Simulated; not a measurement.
# CsO (Immm): phonon inputs changed

Aim: a phonon run on CsO (Immm) at the usual settings, then tests of other inputs against it.

Method: DFT LDA, scalar-relativistic, plane waves, PAW.

This is a report of a sequence of runs, with most program output left out.

## 1. Starting point

It takes space group Immm (No. 71, orthorhombic). Conventional cell: a = 4.186 Å, b = 6.206 Å, c = 7.298 Å, α = 90.00°, β = 90.00°, γ = 90.00°. Cs has 6 O at 2.86 to 3.00 Å nearest. Nearest to O lie 1 O at 1.46 Å and 6 Cs at 2.86 to 3.00 Å. Farther neighbours and most contacts between anions are not listed.

## 2. Modes at Γ

The cell comes from relaxations at this level that are not shown. The zone centre is the only wavevector solved here; it holds the modes that light can see, as far as symmetry allows. The response to a homogeneous field gives the Born charges and the dielectric tensor, and its change with displacement the Raman tensors.

input.yaml

```yaml
crystal:
  lattice:
    - [-2.0928214921, 3.1030796914, 3.6488005747]
    - [2.0928214921, -3.1030796914, 3.6488005747]
    - [2.0928214921, 3.1030796914, -3.6488005747]
  atoms:
    - { symbol: Cs, position: [0.7481859745, 0.7481859745, 0.0] }
    - { symbol: Cs, position: [0.2518140255, 0.2518140255, 0.0] }
    - { symbol: O, position: [0.6177142476, 0.0, 0.6177142476] }
    - { symbol: O, position: [0.3822857524, 0.0, 0.3822857524] }
kpoints:
  mp_grid: { grid: [8, 8, 8] }
hamiltonian:
  xc: lda
scf:
  occupations: { method: fixed }
output:
  eigenvalues: true
phonons:
  method: dfpt
  dielectric: true
  rigid_motions: translations
  raman: true
```

Command:

```
> dft run input.yaml --threads 4 --pin off --max-ram 7168MiB --backend cpu --events-out ev --progress --plain --runs-dir out
```

Run time: 14 min. Hardware: 4 threads of Arm Neoverse N1, shared host; peak memory 2.5 GiB; 42 min of CPU time.

Numbers from this step:

- gap on the k-mesh: 1.697 eV
- volume per atom: 23.70 Å³
- sum-rule residual before enforcement: 1.24e-5 eV/Å²
- miss of the charge sum rule: 9.24e-4 e
- estimated error of the dielectric tensor: 0.009372
- estimated error of the Born charges: 0.009864 e
- point group: mmm
- highest optical mode at the zone centre (no LO-TO term): 868.1 cm⁻¹
- lowest optical zone-centre mode: 75.22 cm⁻¹
- mean high-frequency dielectric constant: 3.439
- largest Born charge (third of the trace): 1.378 e
- mean static dielectric constant: 7.536
- top of the zone-centre spectrum with the field: 868.1 cm⁻¹

Without the LO-TO term. Patterns of degenerate modes are one choice out of their space. The modes at Γ (shares of kinetic energy by element, %):

| mode | frequency (cm⁻¹) | symmetry | Cs % | O % |
| --- | --- | --- | --- | --- |
| 1 | 0.0 | acoustic | 89 | 11 |
| 2 | 0.0 | acoustic | 89 | 11 |
| 3 | 0.0 | acoustic | 89 | 11 |
| 4 | 75.2 | B2g | 100 | 0 |
| 5 | 87.8 | B3g | 99 | 1 |
| 6 | 104.3 | Ag | 100 | 0 |
| 7 | 164.3 | B2u | 11 | 89 |
| 8 | 165.7 | B3g | 1 | 99 |
| 9 | 187.1 | B1u | 11 | 89 |
| 10 | 201.9 | B3u | 11 | 89 |
| 11 | 279.2 | B1g | 0 | 100 |
| 12 | 868.1 | Ag | 0 | 100 |

Displacements in mode 4 (75.2 cm⁻¹), the largest set to 1:
```
Cs1  1.00  0.00  0.00
Cs2 -1.00  0.00  0.00
O3   0.00  0.00  0.00
O4   0.00  0.00  0.00
```

Displacements in mode 7 (164.3 cm⁻¹), the largest set to 1:
```
Cs1  0.00 -0.12  0.00
Cs2  0.00 -0.12  0.00
O3   0.00  1.00  0.00
O4   0.00  1.00  0.00
```

Before it was imposed, the acoustic sum rule was missed by 1.2e-5 eV/Å² and the charge sum rule by 9.2e-4 e. Small misses are needed for a sound result but don't prove that mesh and cutoff are converged. The lowest optical mode is real, 75.2 cm⁻¹.

## 3. Test: Fermi-Dirac smearing 0.25 eV

The change under test: Fermi-Dirac smearing 0.25 eV. Smearing changes how the states near the Fermi level or the gap screen a displacement. Against the base run the input also has a 2×2×2 q mesh and no Raman tensors.

input.yaml, the sections that differ from step 2:

```yaml
scf:
  occupations: { method: fermi_dirac, width: 0.25 }
phonons:
  method: dfpt
  dielectric: true
  rigid_motions: translations
  qmesh: [2, 2, 2]
  temperatures: { t_max: 1000, t_step: 50 }
  qpath:
    path:
      - [[0.0, 0.0, 0.0], [0.5, 0.5, -0.5], [0.33224398, 0.66775602, -0.33224398]]
      - [[-0.33224398, 0.33224398, 0.33224398], [0.0, 0.0, 0.0], [0.43081132, -0.43081132, 0.43081132]]
      - [[0.56918868, 0.43081132, -0.43081132], [0.5, 0.5, -0.5]]
      - [[0.0, 0.0, 0.0], [0.0, 0.5, 0.0], [0.25, 0.25, 0.25], [0.5, 0.0, 0.0], [0.0, 0.0, 0.0], [0.0, 0.0, 0.5], [0.25, 0.25, 0.25]]
    npoints: 10
# crystal, kpoints, hamiltonian, output: as in step 2
```

The job ended after 21 s (4 threads; peak memory 0.64 GiB).

The run ended with an error after its SCF cycle had converged; no result of it is taken.

## 4. Test: Gaussian smearing 0.01 eV

The change under test: Gaussian smearing 0.01 eV. Smearing changes how the states near the Fermi level or the gap screen a displacement. Against the base run the input also has a 2×2×2 q mesh and no Raman tensors.

Changes to input.yaml since step 3:

```diff
@@ -15,3 +15,3 @@
 scf:
-  occupations: { method: fermi_dirac, width: 0.25 }
+  occupations: { method: gaussian, width: 0.01 }
 output:
```

It took 12 min on 4 threads; peak memory 2.5 GiB; 40 min of CPU time.

Numbers from this step:

| Quantity | Value |
| --- | --- |
| sum-rule residual before enforcement | 1.31e-5 eV/Å² |
| miss of the charge sum rule | 8.52e-4 e |
| estimated error of the dielectric tensor | 0.009316 |
| estimated error of the Born charges | 0.009837 e |
| lowest frequency on the path | -9.608 cm⁻¹ |
| highest frequency on the path or at a solved wavevector | 868.1 cm⁻¹ |
| lowest mode on the q mesh (acoustic modes at Γ apart) | -7.81 cm⁻¹ |

Frequencies (cm⁻¹) solved at each irreducible wavevector; negative means imaginary. Frequencies by wavevector, by row:

| q in reciprocal lattice units | star | mode 1 | mode 2 | mode 3 | mode 4 | mode 10 | mode 11 | mode 12 |
| --- | --- | --- | --- | --- | --- | --- | --- | --- |
| 0 0 0 | 1 | 0 | 0 | 0 | 75.2 | 201.9 | 279.2 | 868.1 |
| 0 0 -0.5 | 2 | 35.2 | 57.4 | 62.7 | 70.1 | 262.2 | 285.1 | 863.8 |
| 0 -0.5 0 | 2 | 49.5 | 61.4 | 68.4 | 74 | 244.1 | 284 | 863.7 |
| 0 -0.5 -0.5 | 2 | 30.3 | 54.2 | 71.3 | 75.3 | 245.2 | 284.6 | 865 |
| -0.5 -0.5 -0.5 | 1 | -7.8 | 30.2 | 46.7 | 62.1 | 258 | 291.2 | 862.2 |

Without the LO-TO term. Patterns of degenerate modes are one choice out of their space. Modes at Γ, with each element's share of the kinetic energy:

(Unchanged from step 2.)

With Gaussian smearing 0.01 eV the modes at Γ move by less than 0.1 cm⁻¹. The gap is many times the width, so the smearing changes the occupations by next to nothing.

## 5. Test: looser force threshold

The change under test: looser force threshold. Small displacements give small forces, which a loose threshold can swamp. Against the base run the input also has finite displacements, to which this key belongs, in place of linear response, in the unit cell, no Raman tensors and a cap on SCF iterations.

input.yaml, the sections that differ from step 4:

```yaml
scf:
  occupations: { method: fixed }
  max_iter: 100
phonons:
  method: fd
  dielectric: true
  rigid_motions: translations
  supercell: [1, 1, 1]
  dr2_threshold: 0.0001
  amplitude: 0.002
# crystal, kpoints, hamiltonian, output: as in step 4
```

Run time: 4.1 min. Hardware: 4 threads; peak memory 2.1 GiB.

The run finished. A setting was moved off its sound value on purpose, so it serves as a test and not as the result.

The fault put into the input: a force threshold too loose for the displacement.

## 6. What came out

| Item | Value |
| --- | --- |
| highest optical mode at the zone centre (no LO-TO term), base | 868 cm⁻¹ |
| lowest optical zone-centre mode, base | 75.2 cm⁻¹ |
| highest optical mode at the zone centre (no LO-TO term), Gaussian smearing 0.01 eV | 868 cm⁻¹ |
| lowest optical zone-centre mode, Gaussian smearing 0.01 eV | 75.2 cm⁻¹ |

What this shows: Of the tests that ran, the largest move (9.4 cm⁻¹) comes with looser force threshold. With Fermi-Dirac smearing 0.25 eV the run ended with an error. With Gaussian smearing 0.01 eV the modes at Γ move by less than 0.1 cm⁻¹. The gap is many times the width, so the smearing changes the occupations by next to nothing. With finite displacements and looser force threshold in place of linear response, the modes at Γ move by up to 9.4 cm⁻¹, and the result is not to be trusted. Spin-orbit coupling is left out, which can matter for the heavy elements here. These are harmonic frequencies at zero temperature: anharmonic shifts, linewidths and thermal expansion are left out.

[Logs are printed without paths, hosts, clocks, repeated set-up lines and the standing remarks that a program may print on its own settings, such as how far it seeks lower states.]

[Hosts, paths, dates, database ids (printed as entryN), source tags and the programs' standing remarks are cut or masked in the printed files.]
